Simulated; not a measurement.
# Optical spectrum of FeH2S2 (model structure), level by level

How far do the settings move the optical read-outs of FeH2S2 (model structure)? The cell was made here by substitution or stacking, whether or not such a phase is known.

Calculated with an electronic-structure code; DFT, PBE, plane-wave PAW, default files, scalar-relativistic, independent-particle optical response without local fields.

## (1) Starting point

The cell holds 5 atoms: 1 Fe, 2 S and 2 H. Cell: a = 3.942 Å, b = 3.942 Å, c = 33.463 Å, α = 90.0°, β = 90.0°, γ = 120.0°. All O replaced by S in a single layer of FeH2O2. Vacuum lies along c. The height across the vacuum is the one that the program set for its solve, not the one typed.

## (2) Relaxation

The structure was built or cut out here, so it is relaxed before any spectrum is computed.

This step: DFT, PBE, plane-wave PAW, default files, scalar-relativistic, relaxation.

input.yaml reads:

```yaml
crystal:
  lattice:
    - [3.94175654, 0.0, 0.0]
    - [-1.97087827, 3.4136613, 0.0]
    - [0.0, 0.0, 19.97552948]
  atoms:
    - { symbol: Fe, position: [0.66666667, 0.33333333, 0.5], spin: 3.0 }
    - { symbol: S, position: [0.0, 0.0, 0.56213709] }
    - { symbol: S, position: [0.33333333, 0.66666667, 0.43786291] }
    - { symbol: H, position: [0.0, 0.0, 0.62093821] }
    - { symbol: H, position: [0.33333333, 0.66666667, 0.37906179] }
  periodic: [true, true, false]
magnetization:
  spin_polarized: true
kpoints:
  mp_grid: { grid: [8, 8, 1] }
scf:
  occupations: { method: fermi_dirac, width: 0.05 }
hamiltonian:
  xc: pbe
  pseudopotentials: { kind: paw }
output:
  forces: true
  stress: true
relax:
  f_tol: 0.02
  max_steps: 50
  cell: {}
```

Run with:

```
dft run input.yaml --threads 4 --pin off --max-ram 8192MiB --backend cpu --events-out ev --progress --plain --runs-dir out
```

Numbers of over 12 decimals in the logs are rounded to 6 here.

Log:

```text
[...]
- [3.738334, 0.0, 0]
    - [-1.869167, 3.237492, 0]
    - [0, 0, 33.463219]
  atoms:
    - { symbol: Fe, position: [0.666667, 0.333333, 0.298470] }
    - { symbol: S, position: [-6.476300973533494e-17, -3.700743411970604e-17, 0.335526] }
    - { symbol: S, position: [0.333333, 0.666667, 0.261414] }
    - { symbol: H, position: [-6.476300973533495e-17, -3.7007434119706044e-17, 0.376099] }
    - { symbol: H, position: [0.333333, 0.666667, 0.220841] }
[key lines of the parts left out:]
SCF converged after 10 iterations
Magnetization: 3.9536 μB (16.9768 up, 13.0232 down)
Free energy (F): -6316.593589 eV
Fermi energy:    -3.408860 eV
P = ½ c Tr σ = -0.0245 N/m
```

Elapsed: 21 s, on 4 threads of Intel Xeon Platinum 8488C (Sapphire Rapids), shared host; peak memory 0.9 GiB.

With the open boundary the program solves in a cell lengthened to 33.5 Å along the normal; volumes below are of that cell.

Relaxation path:

```tsv
step	energy less that of the first step (eV)	largest force component (eV/Å)	volume (Å³)
1	0.0000	7.4756	450.28
2	-0.9234	2.7693	437.46
3	-1.1695	1.0679	413.30
4	-1.2114	0.0957	412.37
5	-1.2139	0.0539	409.64
6	-1.2158	0.0036	405.00
7*	-1.2122	0.0053	405.00
```

Relaxation steps marked * repeat the geometry before them on a plane-wave basis chosen anew for their cell, so energy and pressure can jump there.

Forces are held to the 12 operations that the run works with; a distortion that breaks them can't arise in this run.

```tsv
cell as run	before	after	change
a (Å)	3.942	3.738	-5.2 %
b (Å)	3.942	3.738	-5.2 %
```

The atoms that moved most (Å, along periodic axes as changes of fractional coordinates times the final cell, across vacuum about the mean position):

```tsv
atom	dx	dy	dz	length
H5	0.000	0.000	-0.182	0.182
H4	0.000	0.000	0.182	0.182
```

Final coordinates:

```xyz
5
Lattice="3.7383 0.0000 0.0000 -1.8692 3.2375 0.0000 0.0000 0.0000 33.4632" Properties=species:S:1:pos:R:3
Fe    1.8692    1.0792    9.9878
S     0.0000    0.0000   11.2278
S     0.0000    2.1583    8.7477
H     0.0000    0.0000   12.5855
H     0.0000    2.1583    7.3901
```

The relaxation ends with a largest force component of 0.0053 eV/Å.

## (3) Spectrum

The spectrum is a sum over vertical transitions between filled and empty bands at the fixed density, so many empty bands are needed.

This step: DFT, PBE, plane-wave PAW, default files, scalar-relativistic, independent-particle optical response without local fields.

input.yaml reads:

```yaml
crystal:
  lattice:
    - [3.7383338892, 0.0, 0.0]
    - [-1.8691669446, 3.2374921158, 0.0]
    - [0.0, 0.0, 20.2]
  atoms:
    - { symbol: Fe, position: [0.6666666667, 0.3333333333, 0.5], spin: 3.0 }
    - { symbol: S, position: [0.0, 0.0, 0.5613871728] }
    - { symbol: S, position: [0.3333333333, 0.6666666667, 0.4386128272] }
    - { symbol: H, position: [0.0, 0.0, 0.6285992462] }
    - { symbol: H, position: [0.3333333333, 0.6666666667, 0.3714007538] }
magnetization:
  spin_polarized: true
kpoints:
  mp_grid: { grid: [8, 8, 1] }
scf:
  occupations: { method: gaussian, width: 0.02 }
hamiltonian:
  xc: pbe
  pseudopotentials: { kind: paw }
output:
  optics:
    e_range: [0, 20]
    de: 0.05
    sigma: 0.1
    nscf_kmesh: { grid: [12, 12, 1] }
    bands: { spectra_wanted_up_to: 20 }
```

Log:

```text
[...]
Crystal: 5 atoms, lattice volume = 244.477 Å³
Basis set: ecut = 420 eV, 4795 PW (Γ)
Bands: 22, of which v1, the nominal top of the filled ones, is band 15 counted from 1 (14 counted from 0)
[...]
k-points: 10 of 64
[...]
SCF 1 converged in 17 iterations: F = -6316.590153 eV  dr2 = 3.03e-12
[...]
SCF converged after 17 iterations
Magnetization: 4.0000 μB (17.0000 up, 13.0000 down)
[...]
Free energy (F): -6316.590153 eV
[...]
Fermi energy:    -0.626181 eV
[...]
(head of the table of spectra)
# eps_inf(xx yy zz) = 9.600300 9.600300 2.413746
# eps_inf_bands = all
# eps_inf_summed_bands(xx yy zz) = 9.587216 9.587216 2.401220
# eps_inf_completed(xx yy zz) = 9.600300 9.600300 2.413746
# k_sum = mesh_cells
# eps2_relative_error = 0.0010
# eps_inf_relative_error = 0.0038
# f_sum_n_eff(xx yy zz) = 17.346537 17.346537 17.568769 of n_electrons = 30.000000
# f_sum_n_eff_momentum_only(xx yy zz) = 18.643612 18.643612 18.976733
# n_bands = 101
# n_bands_set_by = photon_energy
# valid_up_to_ev = 26.377700
# evaluated_top_ev = 119.600000
# all_electron_strengths = true
# band_completion = completed
# lanczos_steps = 7
# wanted_up_to_ev = 20.000000
# change_inside_cells = 0.0006 (estimated)
```

It took 33 s on 4 threads; peak memory 1.6 GiB; 2.1 min of CPU time.

This step gave:

```
magnetization                                         : 4 μB
absolute magnetization                                : 4.037 μB
site moments                                          : 3.395, 0.04431, 0.04431, 0.001456, 0.001456 μB
static polarisability along x                         : 13.82 Å
onset (0.5 % absorbance, or the direct gap if higher) : 0.2441 eV
strongest absorbance peak                             : 10.52 eV
peak absorbance                                       : 12.55 %
least direct gap on the mesh                          : 0.2441 eV
bands summed                                          : 101
spectra valid up to                                   : 26.38 eV
program's estimate of the k-sum error in Im epsilon   : 0.1 %
electrons in the f-sum                                : 17.35
```

The absorbance of the free sheet, E ∥ x or y has structure finer than the step of the table below, so its rows give means over 0.5 eV, whole bins alone (the curve runs from 0 to 20 eV). Peaks (eV: height): 3.45: 7.28, 4.45: 8.33, 7.15: 12.3, 7.60: 12.1, 8.80: 12.0, 10.50: 12.5, 13.90: 8.14.

Table of absorbance of the free sheet, E ∥ x or y by photon energy; means over each step:

photon energy (eV), absorbance of the free sheet, E ∥ x or y (%) and a bar:
```
      0.5        3.6 #########
      1.0        0.1 
      1.5        1.1 ###
      2.0        1.3 ###
      2.5        0.7 ##
      3.0        2.7 #######
      3.5        6.3 ################
      4.0        4.8 ############
      4.5        6.6 #################
      5.0        6.0 ###############
      5.5        3.3 ########
      6.0        4.7 ############
      6.5       10.4 ##########################
      7.0       11.8 ##############################
      7.5       11.5 #############################
      8.0       10.7 ###########################
      8.5        9.5 ########################
      9.0       10.9 ############################
      9.5        9.4 ########################
     10.0        9.8 #########################
     10.5       11.4 #############################
     11.0        9.5 ########################
     11.5        8.4 #####################
     12.0        7.5 ###################
     12.5        7.2 ##################
     13.0        6.7 #################
     13.5        7.4 ###################
     14.0        7.3 ##################
     14.5        6.1 ###############
     15.0        5.5 ##############
     15.5        4.4 ###########
     16.0        3.6 #########
     16.5        3.2 ########
     17.0        3.3 ########
     17.5        3.1 ########
     18.0        2.7 #######
     18.5        2.5 ######
     19.0        2.3 ######
     19.5        2.0 #####
```

## (4) Line width, 0.2 eV

The broadening is typed; it stands in for lifetimes and for the finite mesh, and it sets peak heights.

input.yaml, as its differences from that of step 3:

```diff
@@ -24,3 +24,3 @@
     de: 0.05
-    sigma: 0.1
+    sigma: 0.2
     nscf_kmesh: { grid: [12, 12, 1] }
```

Log:

```text
[...]
Crystal: 5 atoms, lattice volume = 244.477 Å³
Basis set: ecut = 420 eV, 4795 PW (Γ)
Bands: 22, of which v1, the nominal top of the filled ones, is band 15 counted from 1 (14 counted from 0)
[...]
k-points: 10 of 64
[...]
SCF 1 converged in 17 iterations: F = -6316.590153 eV  dr2 = 3.03e-12
[...]
SCF converged after 17 iterations
Magnetization: 4.0000 μB (17.0000 up, 13.0000 down)
[...]
Free energy (F): -6316.590153 eV
[...]
Fermi energy:    -0.626181 eV
[...]
(head of the table of spectra)
# eps_inf(xx yy zz) = 10.544704 10.544704 2.415857
# eps_inf_bands = all
# eps_inf_summed_bands(xx yy zz) = 10.531873 10.531873 2.403573
# eps_inf_completed(xx yy zz) = 10.544704 10.544704 2.415857
# k_sum = mesh_cells
# eps2_relative_error = 0.0005
# eps_inf_relative_error = 0.0038
# f_sum_n_eff(xx yy zz) = 17.393672 17.393672 17.611230 of n_electrons = 30.000000
# f_sum_n_eff_momentum_only(xx yy zz) = 18.685794 18.685794 19.010596
# n_bands = 103
# n_bands_set_by = photon_energy
# valid_up_to_ev = 26.742439
# evaluated_top_ev = 120.350000
# all_electron_strengths = true
# band_completion = completed
# lanczos_steps = 6
# wanted_up_to_ev = 20.000000
# change_inside_cells = 0.0005 (estimated)
```

Run time: 33 s. Hardware: 4 threads; peak memory 1.6 GiB; 2.1 min of CPU time.

Read-outs, printed or worked out from the files:

- static polarisability along x: 15.34 Å
- strongest absorbance peak: 7.090 eV
- peak absorbance: 11.95 %
- bands summed: 103
- spectra valid up to: 26.74 eV
- program's estimate of the k-sum error in Im epsilon: 0.05 %
- electrons in the f-sum: 17.39

The absorbance of the free sheet has structure finer than the step of the table below, so its rows give means over 0.5 eV, whole bins alone (the curve runs from 0 to 20 eV). Peaks (eV: height): base run 3.45: 7.28, 4.45: 8.33, 7.15: 12.3, 7.60: 12.1, 8.80: 12.0, 10.50: 12.5, 13.90: 8.14; line width, 0.2 eV 0.50: 4.41, 3.50: 6.52, 4.45: 7.11, 7.10: 11.9, 8.90: 11.2, 10.55: 11.7.

The runs together. The absorbance of the free sheet by photon energy; means over each step:

```tsv
photon energy (eV)	base run (%)	line width, 0.2 eV (%)
0.5	3.61	3.30
1.0	0.0796	0.399
1.5	1.12	1.07
2.0	1.29	1.29
2.5	0.674	0.734
3.0	2.67	2.77
3.5	6.29	6.06
4.0	4.77	5.02
4.5	6.61	6.55
5.0	6.04	5.85
5.5	3.26	3.38
6.0	4.74	4.98
6.5	10.4	10.2
7.0	11.8	11.7
7.5	11.5	11.5
8.0	10.7	10.7
8.5	9.55	9.76
9.0	10.9	10.7
9.5	9.41	9.51
10.0	9.80	9.81
10.5	11.4	11.3
11.0	9.49	9.58
11.5	8.41	8.40
12.0	7.51	7.53
12.5	7.21	7.17
13.0	6.71	6.80
13.5	7.37	7.35
14.0	7.27	7.22
14.5	6.08	6.11
15.0	5.55	5.53
15.5	4.38	4.38
16.0	3.57	3.58
16.5	3.24	3.26
17.0	3.27	3.26
17.5	3.14	3.11
18.0	2.68	2.68
18.5	2.55	2.52
19.0	2.28	2.31
19.5	2.03	2.03
```

The static polarisability goes from 13.8 to 15.3 Å, the least direct gap stays at 0.244 eV, the onset stays at 0.244 eV and the strongest peak, at 10.5 eV before, now lies at 7.09 eV, at about the same cost.

## (5) Functional LDA

Another local or semilocal functional on the same cell shows how much of the result is the choice of functional.

This step: DFT, LDA, plane-wave PAW, default files, scalar-relativistic, independent-particle optical response without local fields.

input.yaml, as its differences from that of step 4:

```diff
@@ -18,3 +18,3 @@
 hamiltonian:
-  xc: pbe
+  xc: lda
   pseudopotentials: { kind: paw }
@@ -24,3 +24,3 @@
     de: 0.05
-    sigma: 0.2
+    sigma: 0.1
     nscf_kmesh: { grid: [12, 12, 1] }
```

Log:

```text
[...]
Crystal: 5 atoms, lattice volume = 244.477 Å³
Basis set: ecut = 420 eV, 4795 PW (Γ)
Bands: 22, of which v1, the nominal top of the filled ones, is band 15 counted from 1 (14 counted from 0)
[...]
k-points: 10 of 64
[...]
SCF 1 converged in 16 iterations: F = -6189.989340 eV  dr2 = 1.04e-12
[...]
SCF converged after 16 iterations
Magnetization: 3.9226 μB (16.9613 up, 13.0387 down)
[...]
Free energy (F): -6189.989340 eV
[...]
Fermi energy:    -0.790714 eV
[...]
(head of the table of spectra)
# intraband_term = drude
# n_periodic_directions = 2
# eps1_interband_at_0(xx yy zz xy xz yz) = 49.022815 49.022815 2.492282 0.000000 0.000000 0.000000
# eps1_interband_at_0_completed(xx yy zz) = 49.036045 49.036045 2.504902
# k_sum = mesh_cells
# eps2_relative_error = 0.0003
# drude_weight_relative_error = 0.0041
# eps1_interband_at_0_relative_error = 0.0104
# f_sum_interband_n_eff(xx yy zz) = 17.193478 17.193478 17.592916
# f_sum_interband_n_eff_momentum_only(xx yy zz) = 18.612931 18.612931 19.086048
# fermi_ev = -0.815901
# fermi_mp_grid = 12 12 1
# fermi_mp_shift = 0 0 0
# occupation_method = gaussian
# smearing_width_ev = 2e-2
# drude_damping_ev = 0e0
# drude_plasma_energy_squared_ev2(xx yy zz xy xz yz) = 0.610462 0.610462 0.000000 0.000000 0.000000 0.000000
# drude_plasma_energy_ev(xx yy zz) = 0.781321 0.781321 0.000000
# f_sum_intraband_n_eff(xx yy zz) = 0.108239 0.108239 0.000000
# f_sum_n_eff(xx yy zz) = 17.301717 17.301717 17.592916 of n_electrons = 30.000000
```

The job ended after 54 s (4 threads; peak memory 1.6 GiB; 3.5 min of CPU time).

This step gave:

- magnetization: 3.923 μB
- absolute magnetization: 3.939 μB
- site moments: 3.301, 0.04455, 0.04455, 0.003843, 0.003843 μB
- strongest absorbance peak: 10.44 eV
- peak absorbance: 12.53 %
- bands summed: 101
- spectra valid up to: 26.27 eV
- program's estimate of the k-sum error in Im epsilon: 0.03 %
- electrons in the f-sum: 17.30

Bands touch or overlap by little at this level, so the carriers are few and their weight hangs on smearing, mesh and functional.

The runs together. Table of absorbance of the free sheet by photon energy; read off at these points:

```tsv
photon energy (eV)	base run (%)	functional LDA (%)
0.00	0	-
0.50	5.78	3.11
1.00	9.4e-5	1.1e-4
1.50	1.19	3.08
2.00	1.11	0.611
2.50	0.599	0.590
3.00	2.76	3.62
3.50	7.06	5.39
4.00	4.26	5.29
4.50	8.00	4.56
5.00	6.34	5.65
5.50	2.65	2.81
6.00	3.90	8.40
6.50	10.3	10.6
7.00	11.9	11.5
7.15	12.3	11.0
7.50	11.6	12.3
7.60	12.1	12.5
8.00	10.5	9.40
8.50	9.52	8.69
8.80	12.0	11.3
9.00	10.8	9.90
9.50	9.36	9.48
10.00	9.30	10.1
10.50	12.5	12.1
11.00	9.21	8.17
11.50	8.46	8.58
12.00	7.33	6.13
12.50	7.26	7.19
13.00	6.72	6.30
13.50	7.83	7.47
14.00	7.70	6.39
14.50	5.91	6.12
15.00	5.55	5.25
15.50	4.46	4.12
16.00	3.64	3.16
16.50	3.25	3.13
17.00	3.56	3.22
17.50	3.19	3.13
18.00	2.60	2.56
18.50	2.42	2.83
19.00	2.22	2.13
19.50	1.80	1.95
20.00	1.61	1.57
```

The strongest peak goes from 10.5 to 10.4 eV, at 1.6 times the base run's time.

## (6) Uniaxial strain, x +6.0 %

How does the response follow a deformation of the cell?

This step: DFT, PBE, plane-wave PAW, default files, scalar-relativistic, independent-particle optical response without local fields.

input.yaml, as its differences from that of step 5:

```diff
@@ -2,4 +2,4 @@
   lattice:
-    - [3.7383338892, 0.0, 0.0]
-    - [-1.8691669446, 3.2374921158, 0.0]
+    - [3.9626339225, 0.0, 0.0]
+    - [-1.9813169613, 3.2374921158, 0.0]
     - [0.0, 0.0, 20.2]
@@ -18,3 +18,3 @@
 hamiltonian:
-  xc: lda
+  xc: pbe
   pseudopotentials: { kind: paw }
```

Log:

```text
[...]
Crystal: 5 atoms, lattice volume = 259.146 Å³
Basis set: ecut = 420 eV, 5111 PW (Γ)
Bands: 22, of which v1, the nominal top of the filled ones, is band 15 counted from 1 (14 counted from 0)
[...]
k-points: 21 of 64
[...]
SCF 1 converged in 21 iterations: F = -6316.536191 eV  dr2 = 1.20e-13
[...]
SCF converged after 21 iterations
Magnetization: 4.0000 μB (17.0000 up, 13.0000 down)
[...]
Free energy (F): -6316.536191 eV
[...]
Fermi energy:    -0.912780 eV
[...]
(head of the table of spectra)
# eps_inf(xx yy zz) = 8.872023 7.659372 2.315957
# eps_inf_bands = all
# eps_inf_summed_bands(xx yy zz) = 8.859452 7.646777 2.303854
# eps_inf_completed(xx yy zz) = 8.872023 7.659372 2.315957
# k_sum = mesh_cells
# eps2_relative_error = 0.0008
# eps_inf_relative_error = 0.0038
# f_sum_n_eff(xx yy zz) = 17.308332 17.281614 17.490440 of n_electrons = 30.000000
# f_sum_n_eff_momentum_only(xx yy zz) = 18.613981 18.618456 18.955101
# n_bands = 104
# n_bands_set_by = photon_energy
# valid_up_to_ev = 26.729382
# evaluated_top_ev = 119.400000
# all_electron_strengths = true
# band_completion = completed
# lanczos_steps = 7
# wanted_up_to_ev = 20.000000
# change_inside_cells = 0.0011 (estimated)
```

Run time: 62 s. Hardware: 4 threads; peak memory 2.6 GiB.

This step gave:

| Item | Value |
| --- | --- |
| magnetization | 4 μB |
| absolute magnetization | 4.035 μB |
| site moments | 3.421, 0.04010, 0.04010, 0.001238, 0.001238 μB |
| static polarisability along x | 12.65 Å |
| onset (0.5 % absorbance, or the direct gap if higher) | 0.2183 eV |
| strongest absorbance peak | 6.351 eV |
| peak absorbance | 12.37 % |
| least direct gap on the mesh | 0.2183 eV |
| bands summed | 104 |
| spectra valid up to | 26.73 eV |
| program's estimate of the k-sum error in Im epsilon | 0.08 % |
| electrons in the f-sum | 17.31 |

The atoms keep their fractional positions in the strained cell; they aren't relaxed.

The static polarisability goes from 13.8 to 12.7 Å, the least direct gap goes from 0.244 to 0.218 eV, the onset goes from 0.244 to 0.218 eV and the strongest peak, at 10.5 eV before, now lies at 6.35 eV, at 1.9 times the base run's time.

(Part 1 of 2 ends here.)

[Logs are printed without paths, hosts, clocks, repeated set-up lines and the standing remarks that a program may print on its own settings, such as how far it seeks lower states.]

[Hosts, paths, dates, database ids (printed as entryN), source tags and the programs' standing remarks are cut or masked in the printed files.]
